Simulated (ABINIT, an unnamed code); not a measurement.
BN (Qingsongite), treated twice.

```
B N
1.0
     0.00000    1.80750    1.80750
     1.80750    0.00000    1.80750
     1.80750    1.80750    0.00000
B N
1 1
Direct
  0.00000 0.00000 0.00000
  0.25000 0.25000 0.25000
```

The cell and positions come from the Crystallography Open Database and are kept as given unless a step says otherwise.

The first (ABINIT, G0W0 on LDA, norm-conserving files, 6×6×6 mesh, 34 bands, screening to 141.5 eV, Godby-Needs plasmon pole) moved the gap on the mesh from 4.42 eV to 6.10 eV.

Question: What gap does the second give (unnamed code, G0W0 on LDA, norm-conserving files, 6×6×6 mesh, 34 bands, screening to 141.5 eV, Godby-Needs plasmon pole)?

6.10 eV, that is +0.01 eV from the first. The unnamed code solves the quasiparticle equation, where the first program linearises it; linearised, the unnamed code gives 6.107 eV. The starting gaps are 4.420 eV and 4.418 eV, so the corrections differ by +0.009 eV. No run here separates the causes.

In the G0W0 run levels were corrected at 2 k points alone, so a gap called «on the mesh» is the least over those, and an edge elsewhere would be missed.

The 6×6×6 mesh is coarse for this cell (its supercell is 15 Å along the shortest edge). The RPA ε∞ on it, from the LDA start, is 4.44; such meshes misread the long-range screening, most where the gap is narrow.

Measured cost of this study's runs, whether or not they are used above (LDA, BN, 2 atoms), all on 1 thread of Arm Neoverse V1, shared host:

| program | run | k-mesh | cutoff | bands | empty bands | screening cutoff | frequencies | wall time |
| --- | --- | --- | --- | --- | --- | --- | --- | --- |
| unnamed code | G0W0 | 6×6×6 | 979.6 eV | – | 30 | 141.5 eV | plasmon pole | 5.1 s |

Each time is that of one step. Some steps read the files of earlier runs, which need not all be listed here.

[Paths, hosts, dates, memory and timing lines, banners, echoed tables and standing remarks are left out of the program output.]

[Logs are printed without paths, hosts, clocks, repeated set-up lines and the standing remarks that a program may print on its own settings, such as how far it seeks lower states.]

[Runs of the session that timed out or met a known fault of the program may be left out.]

[Hosts, paths, dates, database ids (printed as entryN), source tags and the programs' standing remarks are cut or masked in the printed files.]

[G0W0 gaps are taken among the corrected bands and points alone; a level outside them can change the order at an edge.]

[Where the unnamed code stands beside ABINIT at settings called matched, ABINIT's density can come from a denser mesh and the files from another edition; pairs whose starting gaps differed by over 0.03 eV were left out, so agreement reads better than it is.]
